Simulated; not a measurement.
# K_Al in SrAl2S4 (Cccm), charge 0, part 2 of 2

Aim: the structure, spin and electronic states of K_Al in SrAl2S4 (Cccm) with charge 0. The model is a cell of 56 host atoms with 1 Al taken out and 1 K put in.

Plane-wave PAW DFT, PBEsol; relaxation and single points of a defect supercell.

So far: The starting structure; Relaxing the atoms, PBEsol.

### Step 3. Single point on the relaxed structure

Level of this step: plane-wave PAW DFT, PBEsol; single point of a neutral defect supercell on the structure relaxed with PBEsol.

Defect states can disperse in a cell of this size, so the energy is taken again at a 2×2×2 shifted mesh, on the relaxed structure. This run also reports how far each state near the gap is spread, and the spin density at the nuclei.

The sampling is now a 2×2×2 shifted mesh.

q0_M2.point/input.yaml

```yaml
crystal:
  checkpoint: "../q0_M2.relax.run"
  host: checkpoint
basis:
  ecutwfc: 420
  xc_grid: 2
hamiltonian:
  xc: pbesol
kpoints:
  mp_grid: { grid: [2, 2, 2], shift: [0.5, 0.5, 0.5] }
magnetization:
  spin_polarized: true
  initial_magnetization: 2
  spin_locking: { lock_magnetization: hard }
scf:
  occupations: { method: fermi_dirac, width: 0.01 }
  max_iter: 60
output:
  forces: true
  eigenvalues: true
  charged_corrections:
    epsilon: [5.15, 4.65, 4.64]
    static_epsilon: [9.32, 8.46, 7.92]
    defect_position: [0.618609, 0.381391, 0.619814]
  eigenstates: { localisation: true }
  populations: true
  efg: {}
  band_densities: [{ bands: [v1, v1] }, { bands: [c1, c1] }]
  write_density: true
  write_potential: true
  volumetric_format: npy
  elf: true
checkpoint:
  read: "../q0_M2.relax.run"
  write: "../q0_M2.point.run"
  compress: false
  write_wavefunctions: false
  write_every: 100000
```

Run with:

```console
$ dft run input.yaml --threads 4 --pin off --max-ram 7536MiB --backend cpu --events-out ev --progress --plain --runs-dir out
```

Numbers of over 12 decimals in the logs are rounded to 6 here.

Log:

```text
[...]
crystal.checkpoint: the structure is that of <dir>, a `relax` run, at its step 16: its result, under pbesol at a charge of 0 e; 56 atoms read, 0 with a starting moment; crystal.structure_sha256 for this input is
Sr: output.efg is read without spin–orbit coupling, which moves field gradients at and beside such atoms by some per cent and up to a factor of two; PAW files take it under magnetization.noncollinear and magnetization.spin_orbit
[...]
Crystal: 56 atoms, lattice volume = 1277.713 Å³
Basis set: ecut = 420 eV, 24919 PW (Γ), exchange–correlation on 200×162×160 points (8 copies of the dense FFT grid, shifted against one another)
Bands: 220, of which v1, the nominal top of the filled ones, is band 163 counted from 1 (162 counted from 0)
Symmetry: 1 space group operations
[...]
k-points: 4 of 8 (time reversal used)
[...]
Starting moments: Σ|m| = 2 μB on 56 of 56 sites; this step starts from the density that it was given
[...]
SCF iter   8: F=-65716.707364 eV  HF=-65716.707364 eV  |F-HF|=1.60e-8  |Δ(HF+E_count)|=   8.22e-8  Δρ=3.09e-7 (↑3.01e-7 ↓3.09e-7)  dr2=8.77e-9  dr2_m=2.80e-10  M=2.000 μB ∫|m|=2.125 μB  ethr=1.57e-11  ⟨swp⟩=8.0  Hψ=10086  notcnv=0
SCF 1 converged in 8 iterations: F = -65716.707364 eV  dr2 = 8.77e-9
[...]
SCF converged after 8 iterations
Stability checked in part: among states of this total moment the steps that led to this state did not find it unstable. No probe was made; neither looks for a lower state of another moment (fixed_total_moment; see scf.lower_state_search)
Magnetization: 2.0000 μB (164.0000 up, 162.0000 down)
Absolute magnetization: 2.1228 μB (∫|ρ↑−ρ↓|, with the PAW one-centre terms)
[...]
Per-site moments (μB) at R_I (Å): [(0.000159292, 1.228368), (0.00148206, 1.243026), (0.000416023, 1.184036), [... 53 left out ...]
Free energy (F): -65716.707364 eV
[...]
Internal energy: -65716.707347 eV  (E = F + TS)
E sigma→0 (E₀):  -65716.707355 eV
Entropy (-TS):   -0.000016 eV (-0.000 meV/atom)
Fermi energy:    5.034471 (↑ 6.666629, ↓ 5.034294) eV
[...]
--- Forces (eV/Å), atoms counted from 1 ---
  atom   1  Sr     0.00135908    -0.00693923    -0.00773555
  atom   2  Sr    -0.00309191     0.00889245    -0.00688484
  [... 1 atom left out ...]
  atom   4  Sr     0.00166745    -0.00836824     0.00123243
  [... 3 atoms left out ...]
  atom   8  Sr     0.00116482     0.01105210     0.00741640
  [... 3 atoms left out ...]
  atom  12  K      0.00528093    -0.00209405    -0.00364815
  [... 1 atom left out ...]
  atom  14  Al    -0.02134823    -0.02326857     0.03714183
  atom  15  Al     0.00936975     0.02278388     0.00141593
  [... 10 atoms left out ...]
  atom  26  S      0.00132554    -0.01030011     0.00790966
  [... 1 atom left out ...]
  atom  28  S     -0.01473170     0.00379716    -0.01112214
  [... 2 atoms left out ...]
  atom  31  S      0.00303707    -0.02185935    -0.00567758
  [... 16 atoms left out ...]
  atom  48  S      0.04147622    -0.01787419     0.00125703
  [... 5 atoms left out ...]
  atom  54  S     -0.02317961     0.00243115    -0.02747128
  [... 2 atoms left out ...]
  max |Σ_I F_I| component: 1.95e-5 eV/Å
--- PAW observables at the nuclei: V_zz in 10²¹ V/m², potentials from the cell's mean, atoms counted from 1 ---
  [... 6 lines on atoms farther from the defect left out ...]
  atom   4  Sr V_zz =    +3.237592   η = 0.6420   by run symmetry: allowed
            electrostatic potential = -5506.437658 V   contact ρ = 400380.723035 e/Å³   contact ρ_s (e/Å³): all electrons -0.030254, valence -0.030115
  [... 6 lines on atoms farther from the defect left out ...]
  atom   8  Sr V_zz =    -3.016265   η = 0.6253   by run symmetry: allowed
[...]
atom  12  K  V_zz =    -1.726130   η = 0.5392   by run symmetry: allowed
[...]
atom  14  Al V_zz =    -2.411556   η = 0.4835   by run symmetry: allowed
[...]
atom  15  Al V_zz =    -2.508583   η = 0.1636   by run symmetry: allowed
[...]
atom  26  S  V_zz =    -4.812340   η = 0.7943   by run symmetry: allowed
[...]
atom  28  S  V_zz =    +6.410429   η = 0.3919   by run symmetry: allowed
[...]
atom  31  S  V_zz =   +14.558380   η = 0.3559   by run symmetry: allowed
[...]
atom  48  S  V_zz =    +6.818573   η = 0.1583   by run symmetry: allowed
[...]
atom  54  S  V_zz =   +14.676229   η = 0.4773   by run symmetry: allowed
[...]
--- Band table (eV; the first three rows and the last of 8) ---
[...]
[... further k-points left out ...]
--- Löwdin populations: 56 sites ---
  site symbol       q [e]    m [muB]
     0     Sr      8.3204    -0.0001
     1     Sr      8.3251     0.0005
  [... 1 atom left out ...]
     3     Sr      8.3310     0.0004
  [... 3 atoms left out ...]
     7     Sr      8.3341     0.0005
  [... 3 atoms left out ...]
    11      K      8.2639     0.0102
  [... 1 atom left out ...]
    13     Al      2.5252    -0.0140
    14     Al      2.4864    -0.0121
  [... 10 atoms left out ...]
    25      S      6.6203     0.0012
  [... 1 atom left out ...]
    27      S      6.7423     0.1306
  [... 2 atoms left out ...]
    30      S      6.5746     0.5240
  [... 16 atoms left out ...]
    47      S      6.7397     0.1309
  [... 5 atoms left out ...]
    53      S      6.5275     0.5450
  [... 2 atoms left out ...]
  spilling = 0.012291 (of n_electrons = 326.000000)
--- Band densities, each state counted as filled ---
  window                                       electrons  max residual (eV)  cut levels
  bands: [v1, v1]                    1.000000 + 1.000000             2.5e-4           0
  bands: [c1, c1]                    1.000000 + 1.000000             2.5e-4           0
```

Elapsed: 3.6 min, on 4 threads of Arm Neoverse V1, shared host; peak memory 5.4 GiB.

The column dr2 measures how far the density is from self-consistency, as an energy; F and HF (Harris–Foulkes) agree once it is small.

Under PBEsol at a 2×2×2 shifted mesh the largest force component on this structure is 0.05 eV/Å.

From eigenstates.tsv, first k-point; energies on the run's zero. The participation number counts the atoms that a state is spread over, of 56; bands count from 0.

| spin | band | energy (eV) | occupation | participation | largest share on | share |
| --- | --- | --- | --- | --- | --- | --- |
| down | 156 | 4.298 | 1.00 | 32.8 | S37 | 0.05 |
| down | 157 | 4.328 | 1.00 | 26.1 | S28 | 0.13 |
| down | 158 | 4.378 | 1.00 | 19.0 | S54 | 0.12 |
| down | 159 | 4.431 | 1.00 | 12.8 | S28 | 0.22 |
| down | 160 | 4.579 | 1.00 | 7.6 | S48 | 0.33 |
| down | 161 | 4.916 | 1.00 | 4.8 | S48 | 0.32 |
| down | 162 | 5.153 | 0.00 | 5.5 | S54 | 0.38 |
| down | 163 | 5.395 | 0.00 | 5.0 | S31 | 0.39 |
| down | 164 | 8.421 | 0.00 | 27.8 | Sr6 | 0.12 |
| down | 165 | 8.561 | 0.00 | 44.8 | Sr2 | 0.05 |
| down | 166 | 8.596 | 0.00 | 43.5 | Sr3 | 0.05 |
| up | 158 | 4.316 | 1.00 | 34.3 | S48 | 0.05 |
| up | 159 | 4.375 | 1.00 | 22.6 | S28 | 0.14 |
| up | 160 | 4.461 | 1.00 | 8.6 | S48 | 0.31 |
| up | 161 | 4.661 | 1.00 | 11.6 | S54 | 0.18 |
| up | 162 | 4.735 | 1.00 | 7.4 | S48 | 0.31 |
| up | 163 | 4.909 | 1.00 | 6.6 | S28 | 0.29 |
| up | 164 | 8.412 | 0.00 | 27.7 | Sr6 | 0.12 |
| up | 165 | 8.550 | 0.00 | 44.8 | Sr2 | 0.05 |
| up | 166 | 8.588 | 0.00 | 43.2 | Sr3 | 0.05 |
| up | 167 | 8.654 | 0.00 | 43.5 | Al23 | 0.05 |
| up | 168 | 8.717 | 0.00 | 46.8 | Sr1 | 0.05 |

Under PBEsol at the first k-point of a 2×2×2 shifted mesh, the highest filled state is spin down, spread over 5 of 56 atoms, and the lowest empty one, 0.24 eV above it, is spin down, spread over 5 of 56 atoms.

Löwdin populations of the atoms near the centre, and their excess over far atoms of the same element, which can also hold differences between inequivalent host sites (the log counts sites from 0):

| atom | distance from the centre (Å) | electrons | excess |
| --- | --- | --- | --- |
| K12 | 1.22 | 8.264 | - |
| S28 | 2.29 | 6.742 | 0.188 |
| S48 | 2.29 | 6.740 | 0.185 |
| S31 | 2.90 | 6.575 | 0.020 |
| S54 | 3.00 | 6.527 | -0.027 |
| Al14 | 3.06 | 2.525 | 0.074 |
| Al15 | 3.08 | 2.486 | 0.036 |
| Sr4 | 3.56 | 8.331 | 0.011 |

The largest moments in the atoms' spheres: S54 0.32, S31 0.31, S27 0.13, S49 0.11, S28 0.07, S48 0.07 μB.

Contact couplings A = (2/3) μ0 ge μB gN μN ρs / (2S h), for each element's most abundant magnetic isotope:

| atom | isotope | distance from the centre (Å) | contact spin density (e/Å³) | A (MHz) |
| --- | --- | --- | --- | --- |
| S27 | 33S | 5.53 | 2.07 | 52.8 |
| Al16 | 27Al | 5.35 | 0.483 | 41.7 |
| S49 | 33S | 5.65 | 1.43 | 36.5 |
| Al19 | 27Al | 5.14 | 0.316 | 27.3 |
| S54 | 33S | 3.00 | 0.780 | 19.9 |
| S31 | 33S | 2.90 | 0.659 | 16.8 |
| Al14 | 27Al | 3.06 | -0.0976 | -8.4 |
| Al15 | 27Al | 3.08 | -0.0903 | -7.8 |
| Al21 | 27Al | 5.97 | 0.0543 | 4.7 |
| K12 | 39K | 1.22 | 0.246 | 3.8 |

Spin density in the ab plane at fractional z = 0.620, through the centre, with atoms of Sr and Al and K and S within 0.45 Å of it.

Ten even steps from '0' (-0.02 × 1e-2 e/Å³) to '9' (4.90 × 1e-2 e/Å³), each cell a mean:
```
00000000000000000000000000000000000000000
00000000000000000000000000000000000000000
00000000000000000000000000000000000000000
00000000000000000000000000000000000000000
00000000000000000000000000000000000000000
00000000000000000000000000000000000000000
00000000000000000000001100000000000000000
00000000000000000000001331000001110000000
00000000000000000000000255310000111000000
00000000000000000000000114421000000000000
00000000000000000000001231011000000000000
00000000000000000000000134200000000000000
00000000000000000000000011210000000000000
00000000000000000000110000000000000000000
00000000000000000000111000000000000000000
00000000000000000000011100000000000000000
00000000000000000000000000001110000000000
00000000000000000000000000001353100000000
00000000000000000000000000000256200000000
00000000000000000000000000000024114410000
00000000000000000000000000000000128952000
00111000000000000000000000000000013653100
00011000000000000000000000000000000121100
00000000000000000000000000000000000000000
```
Columns run along a (14.7 Å), rows up along b (12.0 Å). Atoms in or near the plane, at fractional coordinates: Sr at (0.38, 0.87), Sr at (0.86, 0.38), Al at (0.11, 0.89), K at (0.53, 0.39), Al at (0.13, 0.37), Al at (0.63, 0.87), S at (0.32, 0.68), S at (0.82, 0.17), S at (0.34, 0.16), S at (0.84, 0.66), S at (0.08, 0.08), S at (0.09, 0.58), S at (0.58, 0.08).

Electrostatic potential energy in the ab plane at fractional z = 0.620, through the centre, with atoms of Sr and Al and K and S within 0.45 Å of it. With pseudopotentials it is smooth inside the atoms' cores, unlike the true potential.

Values in eV, 13 rows by 16 columns, each cell a mean:
```
 -1  -8  -1   7   1 -18  -5   8   5  -6  -2   8  10  10  10   9
  5  -6  -7   5   4 -26 -32  -3   6  -7  -5   1  10  10  10  10
 10   3  -6   0   3  -1 -23 -12   7   4  -7  -5   7  10  10  10
  9   9   8   1 -27  -9   5   4   7   9   8   4 -16  -4  10  10
  5  -7   6   9 -10 -24   5   9   5  -6   7   9  -9 -26   4  10
  7 -21 -19   8   9   4   6   8   7 -19 -12   8   7   1   6  10
  6  -1  -8   7  10   9   7  -3  -1   5   0   7   0  -2   7   9
  5  -9  -6   6  10  10   8 -10 -32  -5   9   9  -6 -34 -15   7
  8  -2  -6  -4   9  10   9   6 -17 -16   7  10   6 -20 -33  -2
  8   8   1  -1  -1   7  10   9   7   5   8   5  -8   3  -5   1
  6   5   9   7 -19 -19   8  10   6   4   9   7 -23 -20   7   8
  3 -24  -5   9   4 -13   4  10   3 -25  -6  10   3 -13   5  10
  6 -10 -18   6   6   6   8   9   7  -9 -19   7  10  10  10   9
```
Columns run along a (14.7 Å; values clipped at the 3rd and 97th percentile), rows up along b (12.0 Å). Atoms in or near the plane, at fractional coordinates: Sr at (0.38, 0.87), Sr at (0.86, 0.38), Al at (0.11, 0.89), K at (0.53, 0.39), Al at (0.13, 0.37), Al at (0.63, 0.87), S at (0.32, 0.68), S at (0.82, 0.17), S at (0.34, 0.16), S at (0.84, 0.66), S at (0.08, 0.08), S at (0.09, 0.58), S at (0.58, 0.08).

Valence density in the ab plane at fractional z = 0.620, through the centre, with atoms of Sr and Al and K and S within 0.45 Å of it. It is the smooth field of the valence electrons, not physical close to the nuclei.

Ten steps, logarithmic in the rise over the least value, from '0' (0.0 e/Å³) to '9' (4.1 e/Å³), each cell a mean:
```
22345555432346653211122345554321000000111
22222344322367887421223323443321000000001
12321123322247888852223322223221000000001
12232223433235888874222332223321100000000
01122234555433478875311222234444321000000
11111224566665334554321112234556543100000
22221112467766542223333221123467765421011
34443211246766753212344443212356766642112
35666532124667764211346665421135677753212
34677764212345654321245677643113456654211
23567775421123343221124567764311234443211
12356666431001122234322356665322333322211
22334555431000001357775333444334566532111
22333344321000000257999732222224688874211
22332123321000000026899973111112588887521
12233222332100000002589985212222358888742
11122223444321000000135664323344334688752
21111223456553210000112332223466654345542
33221112356766531111223221113467776432222
34543211245777653111345543212356666642112
35666532124567764311346666432235677653212
35677764212356665321245677653213456654211
23567775421123444321124677765311223443211
23456666432223332211123456665321011222111
```
Columns run along a (14.7 Å), rows up along b (12.0 Å). Atoms in or near the plane, at fractional coordinates: Sr at (0.38, 0.87), Sr at (0.86, 0.38), Al at (0.11, 0.89), K at (0.53, 0.39), Al at (0.13, 0.37), Al at (0.63, 0.87), S at (0.32, 0.68), S at (0.82, 0.17), S at (0.34, 0.16), S at (0.84, 0.66), S at (0.08, 0.08), S at (0.09, 0.58), S at (0.58, 0.08).

From the caveats of place-levels on the PBEsol run of this state at a 2×2×2 shifted mesh, each cut to its opening words:

- charge 0 (2 μB): its displacements don't fall off away from the defect: farther atoms stand 0.035 Å off the host's places

### Step 4. Results

| Item | Value |
| --- | --- |
| charge | 0 |
| total moment | 2.00 μB, locked in the input |
| energy over the lowest state of this charge, uncorrected | 0.27 eV |
| energy gained in the first finished relaxation of this state as set up | 4.97 eV, from the randomly displaced start |
| largest displacement from the ideal sites | 1.22 Å |
| neighbours of K12 | S 2.70, S 2.80, S 3.01, S 3.06, S 3.19, S 3.24 Å |
| move of K12 off its site | 1.22 Å |
| highest filled state at the first k-point | spin down, spread over 5 of 56 atoms |
| lowest empty state at the first k-point | 0.24 eV above it, spin down, spread over 5 of 56 atoms |
| largest moment in an atom's sphere | 0.32 μB on S54; 1 other comes within a tenth of that |
| largest contact hyperfine coupling | 53 MHz (33S, S27) |

At charge 0 the cell relaxes by 4.97 eV from its start (a figure that depends in part on that start) in its first finished relaxation; after the last one (PBEsol) atoms stand up to 1.22 Å from the ideal sites; at the first k-point the highest filled state is spread over 5 of 56 atoms and the lowest empty one lies 0.24 eV above it. place-levels (PBEsol) holds charge 0 at 0 μB (lowest) and 2 μB (0.27 eV over the lowest), and puts (0/−1) at 1.02 eV above the valence top, with a gap of 3.80 eV. Another run of this charge, with another spin or start, lies 0.27 eV lower under PBEsol at a 2×2×2 shifted mesh, so this is not the ground state. The energy fell by 4.972 eV from the randomly displaced start; against the sites as typed, K12 ends farthest off, by 1.22 Å. K12 ends 1.22 Å from where it was put, so the defect's name tells the start alone. Limits: PBEsol makes the gap too small and tends to spread out bound carriers.

[Logs are printed without paths, hosts, clocks, repeated set-up lines and the standing remarks that a program may print on its own settings, such as how far it seeks lower states.]

[Hosts, paths, dates, database ids (printed as entryN), source tags and the programs' standing remarks are cut or masked in the printed files.]

[A defect's name tells the site on which it was built; relaxed atoms can leave that site.]

[For some hosts the program warned that the k-mesh of the response run may be too coarse for force constants and the static dielectric constant; such warnings are not shown here.]
